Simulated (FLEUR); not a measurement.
# Magnetic state of TbMg from several starts, part 3 of 3

Aim: find out whether TbMg carries moments, and which collinear order costs least.

FLEUR MaX-R8.1; PBE with U = 4.3 eV, J = 0.7 eV on Tb f; all-electron FLAPW, Dirac cores, scalar-relativistic bands.

So far, largest spin moment in the muffin-tin sphere (μB): step 2 (start 1: ferro +) 6.33; step 3 (run 2 (antiferro q=(1/2,1/2,1/2) +-)) 6.17; step 4 (run 3 (antiferro q=(0,1/2,1/2) +-)) 6.26.

## (6) Spin–orbit coupling, moments along [001]

Level of this step: PBE with U = 4.3 eV, J = 0.7 eV on Tb f; all-electron FLAPW, Dirac cores, scalar-relativistic bands with spin-orbit coupling (FLEUR).

Spin–orbit coupling ties the spins to the lattice and lets orbital moments form.

A new self-consistent run of the start ferro +, with the moments along z. Here n_mmp_mat seeds f states of whole m by Hund's three rules. The k list default-1 (kpts.xml, not shown) is a Γ-centred 6×6×6 mesh.

inp.xml reads:

```
<?xml version="1.0" encoding="UTF-8" standalone="no"?>
<fleurInput fleurInputVersion="0.39">
   <comment>
      TbMg
   </comment>
   <calculationSetup>
      <cutoffs Kmax="3.6" Gmax="10.8" GmaxXC="10.8" numbands="69"/>
      <scfLoop itmax="130" minDistance="0.0001" maxIterBroyd="15" imix="Anderson" alpha="0.05" precondParam="0.0" spinf="2.0" sdNocoIR="T"/>
      <coreElectrons ctail="T" frcor="F" kcrel="0" coretail_lmax="0"/>
      <xcFunctional name="pbe" relativisticCorrections="F"/>
      <magnetism jspins="2"/>
      <soc l_soc="T" theta="0.0" phi="0.0" spav="F"/>
      <expertModes spex="0" secvar="F"/>
      <geometryOptimization l_f="F" forcealpha="1.0" forcemix="BFGS" epsdisp="0.00001" epsforce="0.00001"/>
      <ldaU l_linMix="F" mixParam="0.05" spinf="1.0"/>
   </calculationSetup>
   <cell>
      <bzIntegration valenceElectrons="29.0" mode="hist" fermiSmearingEnergy="0.00183747">
         <kPointListSelection listName="default-1"/>
         <xi:include xmlns:xi="http://www.w3.org/2001/XInclude" href="kpts.xml"> </xi:include>
      </bzIntegration>
      <xi:include xmlns:xi="http://www.w3.org/2001/XInclude" href="sym.xml"> </xi:include>
      <bulkLattice scale="1.0">
         <bravaisMatrix>
            <row-1>    7.1393852987387998     0.0000000000000000     0.0000000000000000</row-1>
            <row-2>    0.0000000000000000     7.1393852987387998     0.0000000000000000</row-2>
            <row-3>    0.0000000000000000     0.0000000000000000     7.1393852987387998</row-3>
         </bravaisMatrix>
      </bulkLattice>
   </cell>
   <atomSpecies>
      <species name="Terbium (T6.001" element="Tb" atomicNumber="65">
         <mtSphere radius="2.8" gridPoints="925" logIncrement="0.014"/>
         <atomicCutoffs lmax="10" lnonsphr="8"/>
         <electronConfig flipSpins="F">
            <coreConfig>(1s1/2) (2s1/2) (2p1/2) (2p3/2) (3s1/2) (3p1/2) (3p3/2) (4s1/2) (3d3/2) (3d5/2) (4p1/2) (4p3/2) (4d3/2) (4d5/2)</coreConfig>
            <valenceConfig>(5s1/2) (5p1/2) (5p3/2) (6s1/2) (4f5/2) (4f7/2)</valenceConfig>
            <stateOccupation state="(4f5/2)" spinUp="3.0" spinDown="0.8571428571429"/>
            <stateOccupation state="(4f7/2)" spinUp="4.0" spinDown="1.1428571428571"/>
         </electronConfig>
         <energyParameters s="6" p="6" d="5" f="4"/>
         <ldaU l="3" U="4.3" J="0.7" l_amf="F"/>
         <lo type="SCLO" l="0" n="5" eDeriv="0"/>
         <lo type="SCLO" l="1" n="5" eDeriv="0"/>
      </species>
      <species name="Magnesium (Mg)" element="Mg" atomicNumber="12">
         <mtSphere radius="2.8" gridPoints="925" logIncrement="0.013"/>
         <atomicCutoffs lmax="10" lnonsphr="8"/>
         <electronConfig flipSpins="F">
            <coreConfig>(1s1/2)</coreConfig>
            <valenceConfig>(2s1/2) (2p1/2) (2p3/2) (3s1/2)</valenceConfig>
         </electronConfig>
         <energyParameters s="3" p="3" d="3" f="4"/>
         <lo type="SCLO" l="0" n="2" eDeriv="0"/>
         <lo type="SCLO" l="1" n="2" eDeriv="0"/>
      </species>
   </atomSpecies>
   <atomGroups>
      <atomGroup species="Terbium (T6.001">
         <relPos label="                   1">1.000/2.000 1.000/2.000 1.000/2.000</relPos>
         <force calculate="T" relaxXYZ="TTT"/>
      </atomGroup>
      <atomGroup species="Magnesium (Mg)">
         <relPos label="                   2">.0000000000 .0000000000 .0000000000</relPos>
         <force calculate="T" relaxXYZ="TTT"/>
      </atomGroup>
   </atomGroups>
   <output dos="F" band="F" slice="F">
      <bandDOS minEnergy="-.5*Htr" maxEnergy="0.5*Htr" sigma="0.015" storeEVData="T"/>
      <plotting iplot="0" polar="F">
         <plot TwoD="T" vec1="  1.0  0.0  0.0" vec2="  0.0  1.0  0.0" vec3="  0.0  0.0  1.0" zero="  0.0  0.0  0.0" file="plot"/>
      </plotting>
      <moessbauerParams electricFieldGradient="F" isomerShift="F" coreHyperfine="F" valenceHyperfine="F"/>
   </output>
</fleurInput>
```

crystal.txt reads:

```
TbMg
&input film=F cartesian=F /
3.77800000000  0.00000000000  0.00000000000
0.00000000000  3.77800000000  0.00000000000
0.00000000000  0.00000000000  3.77800000000
1.8897261246
1.0 1.0 1.0

2
65 0.50000000000  0.50000000000  0.50000000000 : 6.001
12 0.00000000000  0.00000000000  0.00000000000

&soc 0.0000000 0.0000000 /
&kpt div1=6 div2=6 div3=6 gamma=T /
```

Run with:

```sh
$ OMP_NUM_THREADS=1 inpgen -f crystal.txt > inpgen.log  # inp.xml is then edited as shown
$ OMP_NUM_THREADS=1 mpirun -n 4 fleur_MPI > fleur.log
```

Output:

```text
[banner, memory and clock lines left out]
Welcome to FLEUR        (www.flapw.de)
      MaX-Release 8.1          (www.max-centre.eu)

 ========== k-point set info ==========
 Selected k-point list: default-1
 k-point list type: mesh
 6 x 6 x 6
 Number of k points: 44

 [... set-up left out ...]
 Iteration:     1   Distance:      44.21073427 me/bohr^3
 Iteration:     2   Distance:      35.88796851 me/bohr^3
 Iteration:     3   Distance:      26.95661801 me/bohr^3
 Iteration:     4   Distance:      23.78608971 me/bohr^3
 Iteration:     5   Distance:      23.85348191 me/bohr^3
 Iteration:     6   Distance:      17.49721899 me/bohr^3
 Iteration:     7   Distance:      19.96982177 me/bohr^3
 Invalid elements in DFT+U matrix after mixing:
 Reset of history
 Iteration:     8   Distance:      19.71373335 me/bohr^3
 Iteration:     9   Distance:      17.62409557 me/bohr^3
 Iteration:    10   Distance:       4.21596933 me/bohr^3
[... 24 iterations left out ...]
 Iteration:    35   Distance:       0.00429613 me/bohr^3
 Iteration:    36   Distance:       0.00226649 me/bohr^3
 Iteration:    37   Distance:       0.00139298 me/bohr^3
 Iteration:    38   Distance:       0.00060503 me/bohr^3
 Iteration:    39   Distance:       0.00038840 me/bohr^3
 Iteration:    40   Distance:       0.00039547 me/bohr^3
 Iteration:    41   Distance:       0.00035214 me/bohr^3
 Iteration:    42   Distance:       0.00038678 me/bohr^3
 Iteration:    43   Distance:       0.00019077 me/bohr^3
 Iteration:    44   Distance:       0.00007666 me/bohr^3

 ********************************************************************
 Run finished successfully
 Stop message:
   all done
 ********************************************************************

--- out.xml (last complete iteration) ---
<iteration numberForCurrentRun="   44" overallNumber="   44">
         [... left out ...]
         <bandgap value="0.0000000000" units="eV"/>
         <sumValenceSingleParticleEnergies value="-18.2502169853" units="Htr"/>
         <FermiEnergy value="0.2266679235" units="Htr"/>
         [... left out ...]
         <magneticMomentsInMTSpheres units="muBohr">
            <globalMagMoment atomType="1" vec="0.00000   0.00000   5.96227"/>
            <globalMagMoment atomType="2" vec="0.00000   0.00000   0.04248"/>
         </magneticMomentsInMTSpheres>
         <orbitalMomentsInMTSpheres units="muBohr">
            <globalMagMoment atomType="1" vec="0.00000   0.00000   3.16600"/>
            <globalMagMoment atomType="2" vec="0.00000   0.00000  -0.00179"/>
         </orbitalMomentsInMTSpheres>
         [... left out ...]
         <totalEnergy value="   -11919.4447761721" units="Htr">
            <sumOfEigenvalues value="    -7315.8714655561">
               <coreElectrons value="-7297.6212485708"/>
               <valenceElectrons value="-18.2502169853"/>
            </sumOfEigenvalues>
         [... left out ...]
            <freeEnergy value="-11919.4460856609"/>
            <extrapolationTo0K value="-11919.4454309165"/>
         </totalEnergy>
         [... left out ...]
         <ldaUDensityMatrixConvergence>
            <distance spin="1" distance="0.000000"/>
            <distance spin="2" distance="0.000003"/>
         </ldaUDensityMatrixConvergence>
         <densityConvergence units="me/bohr^3">
            <chargeDensity spin="1" distance="0.0000558054"/>
            <chargeDensity spin="2" distance="0.0000495576"/>
            <overallChargeDensity distance="0.0000725531"/>
            <spinDensity distance="0.0000766581"/>
         </densityConvergence>
      </iteration>
```

It took 1.7 min on 4 MPI ranks of Intel Xeon Platinum 8375C at 2.90GHz (Ice Lake), shared host; peak memory 0.38 GiB; 6.9 min of CPU time.

This step gave:

```
free energy                                                       : -324344.6513 eV
program's band gap on this mesh (in a metal only a level spacing) : 0 eV
magnetization                                                     : 6.299 μB
final state                                                       : ferromagnetic
largest moment                                                    : 5.962 μB
orbital moment along the spin                                     : 3.166 μB
```

Orbital moment in the sphere, along the spin axis by atom:

```
atom  orbital moment in the sphere, along the spin axis (μB)
 Tb1                                                    3.17
 Mg2                                                    0.00
```

## (7) Summary of results

```yaml
lowest_state_found: ferromagnetic (typed ferro +)
largest_site_spin_moment: 6.33 μB
next_finished_state: antiferromagnetic, 32.7 meV a seeded atom higher
orbital_moment_on_the_atom_of_largest_spin_along_its_spin_spin_orbit_run: 3.17 μB
spin_plus_orbital_moment: Tb 9.13 μB
```

In words: The lowest state found is ferromagnetic, reached from the start ferro +, with moments up to 6.33 μB. The next finished state costs 33 meV a seeded atom. The orbital moment is parallel to the spin, as Hund's third rule has it for a shell over half filled. The f shell was seeded by Hund's rules, so the run need not end in the lowest state; crystal-field states that mix several m can carry less. Only 3 starts were tried; other patterns of signs, canted and longer-period orders were not. Open f shells have many stationary orbital fillings, so the state need not be the lowest, and spin-only moments miss the orbital part. Under a U the differences between the orders can hold more than exchange, though the occupations look alike.

[Logs and program files are shortened in this print: banners, set-up blocks, solver, clock and traceback lines can be left out without a mark of their own.]

[Logs are printed without paths, hosts, clocks, repeated set-up lines and the standing remarks that a program may print on its own settings, such as how far it seeks lower states.]

[Hosts, paths, dates, database ids (printed as entryN), source tags and the programs' standing remarks are cut or masked in the printed files.]

[Where a cell is said to come from a database of computed structures, the database is the Materials Project.]
